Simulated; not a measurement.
## BaIrO3 (Pm-3m): Grüneisen parameters

Aim: how the phonons of BaIrO3 (Pm-3m) shift with volume, and the thermal expansion that follows.

Program: an electronic-structure code. Level of theory: DFT PBEsol, scalar-relativistic, plane waves, PAW; PAW set soft_1. Results are calculated unless marked as measured.

Most raw output is cut from this account.

## Step 1: The starting structure

Symmetry: Pm-3m, No. 221, cubic system. The conventional cell has a = 4.001 Å, b = 4.001 Å, c = 4.001 Å, α = 90.00°, β = 90.00°, γ = 90.00°. Nearest to Ba lie 12 O at 2.83 Å. Ir has 6 O at 2.00 Å nearest. O has 2 Ir at 2.00 Å and 4 Ba at 2.83 Å nearest. Farther neighbours and most contacts between anions are not listed.

## Step 2: Phonons on a q mesh

The cell comes from relaxations at this level that are not shown. Stability and thermal properties need the whole zone. Linear response on a 4×4×4 q mesh gives force constants as far as a supercell of that size would.

input.yaml reads:

```yaml
crystal:
  lattice:
    - [4.0010295742, 0.0, 0.0]
    - [0.0, 4.0010295742, 0.0]
    - [0.0, 0.0, 4.0010295742]
  atoms:
    - { symbol: Ba, position: [0.5, 0.5, 0.5] }
    - { symbol: Ir, position: [0.0, 0.0, 0.0] }
    - { symbol: O, position: [0.5, 0.0, 0.0] }
    - { symbol: O, position: [0.0, 0.5, 0.0] }
    - { symbol: O, position: [0.0, 0.0, 0.5] }
kpoints:
  mp_grid: { grid: [12, 12, 12] }
hamiltonian:
  xc: pbesol
  pseudopotentials: { kind: paw, paw: { folder: soft_1 }, xc_functional: pbe }
scf:
  occupations: { method: methfessel_paxton, width: 0.2 }
output:
  eigenvalues: true
phonons:
  method: dfpt
  qmesh: [4, 4, 4]
  temperatures: { t_max: 1000, t_step: 50 }
  qpath:
    path:
      - [[0.0, 0.0, 0.0], [0.0, 0.5, 0.0], [0.5, 0.5, 0.0], [0.0, 0.0, 0.0], [0.5, 0.5, 0.5], [0.0, 0.5, 0.0]]
      - [[0.5, 0.5, 0.5], [0.5, 0.5, 0.0]]
    npoints: 10
```

Command:

```bash
dft run input.yaml --threads 4 --pin off --max-ram 10240MiB --backend cpu --events-out ev --progress --plain --runs-dir out
```

Wall time 20 min (4 threads of Intel Xeon Platinum 8559C (Emerald Rapids), shared host); peak memory 6.1 GiB; 76 min of CPU time.

This run has no spin polarisation, although Ir can carry a moment.

This step gave:

```yaml
volume_per_atom: 12.81 Å³
gap_on_the_k_mesh: 0 eV
sum_rule_residual_before_enforcement: 2.78e-5 eV/Å²
lowest_frequency_on_the_path: -191.2 cm⁻¹
point_group: m-3m
highest_frequency_on_the_path_or_at_a_solved_wavevector: 719 cm⁻¹
highest_optical_mode_at_the_zone_centre_no_lo_to_term: 559.3 cm⁻¹
lowest_optical_zone_centre_mode: 48.08 cm⁻¹
lowest_mode_on_the_q_mesh_acoustic_modes_at_gamma_apart: -190.9 cm⁻¹
```

Frequencies (cm⁻¹) solved at each irreducible wavevector; negative means imaginary. Frequencies by wavevector, by row:

```
q in reciprocal lattice units  star  mode 1  mode 2  mode 3  mode 4  mode 13  mode 14  mode 15
                        0 0 0     1       0       0       0    48.1    559.3    559.3    559.3
                     0 0 0.25     6   -68.3   -68.3    63.6    63.6    558.5    558.5    641.5
                     0 0 -0.5     3  -142.6  -142.6    79.2    97.3      558      558    708.7
                  0 0.25 0.25    12  -109.2   -30.6     8.9    68.4    557.5    638.4    648.8
                  0 0.25 -0.5    12  -178.7  -129.7    61.1    64.9    556.8    637.3    707.9
                  0 -0.5 -0.5     3  -175.3  -108.1  -108.1   -58.7    556.3    703.4      719
               0.25 0.25 0.25     8  -129.4   -84.8   -84.8      91    633.9    646.6    646.6
               0.25 0.25 -0.5    12  -184.1  -168.9   -95.4      91    633.6    639.9    705.1
               0.25 -0.5 -0.5     6  -188.4  -170.6  -170.6    89.5    633.6      703    713.6
               -0.5 -0.5 -0.5     1  -190.9  -190.9  -190.9   115.7    690.1    718.8    718.8
```

Symmetry leaves 10 wavevectors to solve. The lowest mode among them, the acoustic zeros apart, lies at q = (-0.5, -0.5, -0.5) and is imaginary, 190.9i cm⁻¹, so the energy falls along it.

## Step 3: Relaxing at another volume, volume ratio 0.97

The volume is scaled by 0.97 and held; symmetry leaves nothing to relax, so this is a single point. The modes can then be followed against volume.

input.yaml, the sections that differ from step 2:

```yaml
crystal:
  lattice:
    - [3.9606123707, 0.0, 0.0]
    - [0.0, 3.9606123707, 0.0]
    - [0.0, 0.0, 3.9606123707]
  atoms:
    - { symbol: Ba, position: [0.5, 0.5, 0.5] }
    - { symbol: Ir, position: [0.0, 0.0, 0.0] }
    - { symbol: O, position: [0.5, 0.0, 0.0] }
    - { symbol: O, position: [0.0, 0.5, 0.0] }
    - { symbol: O, position: [0.0, 0.0, 0.5] }
output:
  forces: true
  stress: true
  eigenvalues: true
# kpoints, hamiltonian, scf: as in step 2
# phonons: removed
```

Run time: 1.6 s. Hardware: 4 threads; peak memory 0.52 GiB; 5.7 s of CPU time.

This run has no spin polarisation although its electron count is odd.

This step gave:

```yaml
pressure: 6.027 GPa
volume_per_atom: 12.43 Å³
```

## Step 4: Phonons at the other volume, volume ratio 0.97

The phonons are repeated at this volume on the same k and q meshes.

Edit input.yaml of step 3 so:

```diff
@@ -19,4 +19,11 @@
 output:
-  forces: true
-  stress: true
   eigenvalues: true
+phonons:
+  method: dfpt
+  qmesh: [4, 4, 4]
+  temperatures: { t_max: 1000, t_step: 50 }
+  qpath:
+    path:
+      - [[0.0, 0.0, 0.0], [0.0, 0.5, 0.0], [0.5, 0.5, 0.0], [0.0, 0.0, 0.0], [0.5, 0.5, 0.5], [0.0, 0.5, 0.0]]
+      - [[0.5, 0.5, 0.5], [0.5, 0.5, 0.0]]
+    npoints: 10
```

It took 19 min on 4 threads; peak memory 6.1 GiB.

Numbers from this step:

| Item | Value |
| --- | --- |
| sum-rule residual before enforcement | 2.99e-5 eV/Å² |
| lowest frequency on the path | -190.9 cm⁻¹ |
| highest frequency on the path or at a solved wavevector | 775.6 cm⁻¹ |
| highest optical mode at the zone centre (no LO-TO term) | 609.5 cm⁻¹ |
| lowest optical zone-centre mode | 63.01 cm⁻¹ |
| lowest mode on the q mesh (acoustic modes at Γ apart) | -188.9 cm⁻¹ |

Frequencies (cm⁻¹) solved at each irreducible wavevector; negative means imaginary. Frequencies by wavevector, by row:

```csv
q in reciprocal lattice units,star,mode 1,mode 2,mode 3,mode 4,mode 13,mode 14,mode 15
0 0 0,1,0,0,0,63,609.5,609.5,609.5
0 0 0.25,6,-69,-69,68.2,68.2,609.3,609.3,697.8
0 0 -0.5,3,-154.8,-154.8,93.1,106.9,609.8,609.8,761.7
0 0.25 0.25,12,-111.3,13.7,18.5,81.8,608.7,693.3,705.9
0 0.25 -0.5,12,-182.2,-138.2,75.4,80.8,609,693.2,761.8
0 -0.5 -0.5,3,-174.9,-111.4,-111.4,-50,609.3,759,773.1
0.25 0.25 0.25,8,-130.5,-84.8,-84.8,99,687.5,703.5,703.5
0.25 0.25 -0.5,12,-188.3,-171.2,-91.2,102.1,687.6,697.8,759.5
0.25 -0.5 -0.5,6,-188.2,-173.6,-173.6,107.5,689.4,759.2,769.1
-0.5 -0.5 -0.5,1,-188.9,-188.9,-188.9,125.1,746,775.6,775.6
```

The highest optical mode at the zone centre (no LO-TO term) is 609.5 cm⁻¹, +50.2 cm⁻¹ against the base run.

## Step 5: Relaxing at another volume, volume ratio 1.03

The volume is scaled by 1.03 and held; symmetry leaves nothing to relax, so this is a single point. The modes can then be followed against volume.

input.yaml, the sections that differ from step 4:

```yaml
crystal:
  lattice:
    - [4.0406463048, 0.0, 0.0]
    - [0.0, 4.0406463048, 0.0]
    - [0.0, 0.0, 4.0406463048]
  atoms:
    - { symbol: Ba, position: [0.5, 0.5, 0.5] }
    - { symbol: Ir, position: [0.0, 0.0, 0.0] }
    - { symbol: O, position: [0.5, 0.0, 0.0] }
    - { symbol: O, position: [0.0, 0.5, 0.0] }
    - { symbol: O, position: [0.0, 0.0, 0.5] }
output:
  forces: true
  stress: true
  eigenvalues: true
# kpoints, hamiltonian, scf: as in step 4
# phonons: removed
```

The job ended after 1.5 s (4 threads; peak memory 0.53 GiB).

Numbers from this step:

```yaml
pressure: -5.114 GPa
volume_per_atom: 13.19 Å³
```

The run ends at a pressure of -5.11 GPa.

## Step 6: Phonons at the other volume, volume ratio 1.03

Edit input.yaml of step 5 so:

```diff
@@ -19,4 +19,11 @@
 output:
-  forces: true
-  stress: true
   eigenvalues: true
+phonons:
+  method: dfpt
+  qmesh: [4, 4, 4]
+  temperatures: { t_max: 1000, t_step: 50 }
+  qpath:
+    path:
+      - [[0.0, 0.0, 0.0], [0.0, 0.5, 0.0], [0.5, 0.5, 0.0], [0.0, 0.0, 0.0], [0.5, 0.5, 0.5], [0.0, 0.5, 0.0]]
+      - [[0.5, 0.5, 0.5], [0.5, 0.5, 0.0]]
+    npoints: 10
```

It took 20 min on 4 threads; peak memory 6.2 GiB; 76 min of CPU time.

This step gave:

| Item | Value |
| --- | --- |
| sum-rule residual before enforcement | 2.55e-5 eV/Å² |
| lowest frequency on the path | -195.1 cm⁻¹ |
| highest frequency on the path or at a solved wavevector | 668.4 cm⁻¹ |
| highest optical mode at the zone centre (no LO-TO term) | 509.5 cm⁻¹ |
| lowest optical zone-centre mode | -17.11 cm⁻¹ |
| lowest mode on the q mesh (acoustic modes at Γ apart) | -195.2 cm⁻¹ |

The highest optical mode at the zone centre (no LO-TO term) is 509.5 cm⁻¹, -49.8 cm⁻¹ against the base run.

## Step 7: Grüneisen parameters

The Grüneisen parameter of a mode is minus the logarithmic change of its frequency with volume, −d ln ω / d ln V; weighted by heat capacity it gives the expansion.

Numbers from this step:

```yaml
bulk_modulus: 185.6 GPa
```

The phonon branches at the labelled points (cm⁻¹):

```
    point  branch 1  branch 2  branch 3  branch 4  branch 12  branch 13  branch 14  branch 15
        Γ         0         0         0        48        126        559        559        559
  halfway       -68       -68        64        64        188        558        558        642
        X      -143      -143        79        97        226        558        558        709
  halfway      -179      -130        61        65        230        557        637        708
        M      -175      -108      -108       -59        248        556        703        719
  halfway      -109       -31         9        68        219        558        638        649
        Γ         0         0         0        48        126        559        559        559
  halfway      -129       -85       -85        91        220        634        647        647
        R      -191      -191      -191       116        229        690        719        719
  halfway      -184      -169       -95        91        211        634        640        705
        X      -143      -143        79        97        226        558        558        709
jump to R      -191      -191      -191       116        229        690        719        719
  halfway      -188      -171      -171        90        218        634        703        714
        M      -175      -108      -108       -59        248        556        703        719
```

The same for volume x 0.97:

```
point  branch 1  branch 2  branch 3  branch 4  branch 12  branch 13  branch 14  branch 15
    Γ         0         0         0        63        142        610        610        610
    X      -155      -155        93       107        233        610        610        762
    M      -175      -111      -111       -50        254        609        759        773
    Γ         0         0         0        63        142        610        610        610
    R      -189      -189      -189       125        242        746        776        776
    X      -155      -155        93       107        233        610        610        762
    R      -189      -189      -189       125        242        746        776        776
    M      -175      -111      -111       -50        254        609        759        773
```

The same for volume x 1.03:

```
point  branch 1  branch 2  branch 3  branch 4  branch 12  branch 13  branch 14  branch 15
    Γ       -17       -17       -17         0        112        510        510        510
    X      -137      -137        54        88        217        506        506        659
    M      -178      -111      -111       -75        237        503        652        668
    Γ       -17       -17       -17         0        112        510        510        510
    R      -195      -195      -195       102        216        638        666        666
    X      -137      -137        54        88        217        506        506        659
    R      -195      -195      -195       102        216        638        666        666
    M      -178      -111      -111       -75        237        503        652        668
```

## Step 8: What came out

```json
{
  "bulk modulus": "186 GPa"
}
```

No expansion is given, because modes are imaginary at one volume or more. The highest optical mode at Γ goes from 609 to 510 cm⁻¹ as the cell grows, a Grüneisen parameter of 2.98. Branches are matched by rank, so values near crossings are rough. With no gap, or one that is small against the smearing, the frequencies hang on the k mesh and the smearing, most of all near Kohn anomalies. The phonon runs are without spin polarisation, although the cell has an odd electron count. Spin-orbit coupling is left out, which can matter for the heavy elements here. The PAW files were made for PBE and serve the other functionals too. A phonon run warned that its eigensolver left some bands unconverged in a pass.

[Logs are printed without paths, hosts, clocks, repeated set-up lines and the standing remarks that a program may print on its own settings, such as how far it seeks lower states.]

[Hosts, paths, dates, database ids (printed as entryN), source tags and the programs' standing remarks are cut or masked in the printed files.]
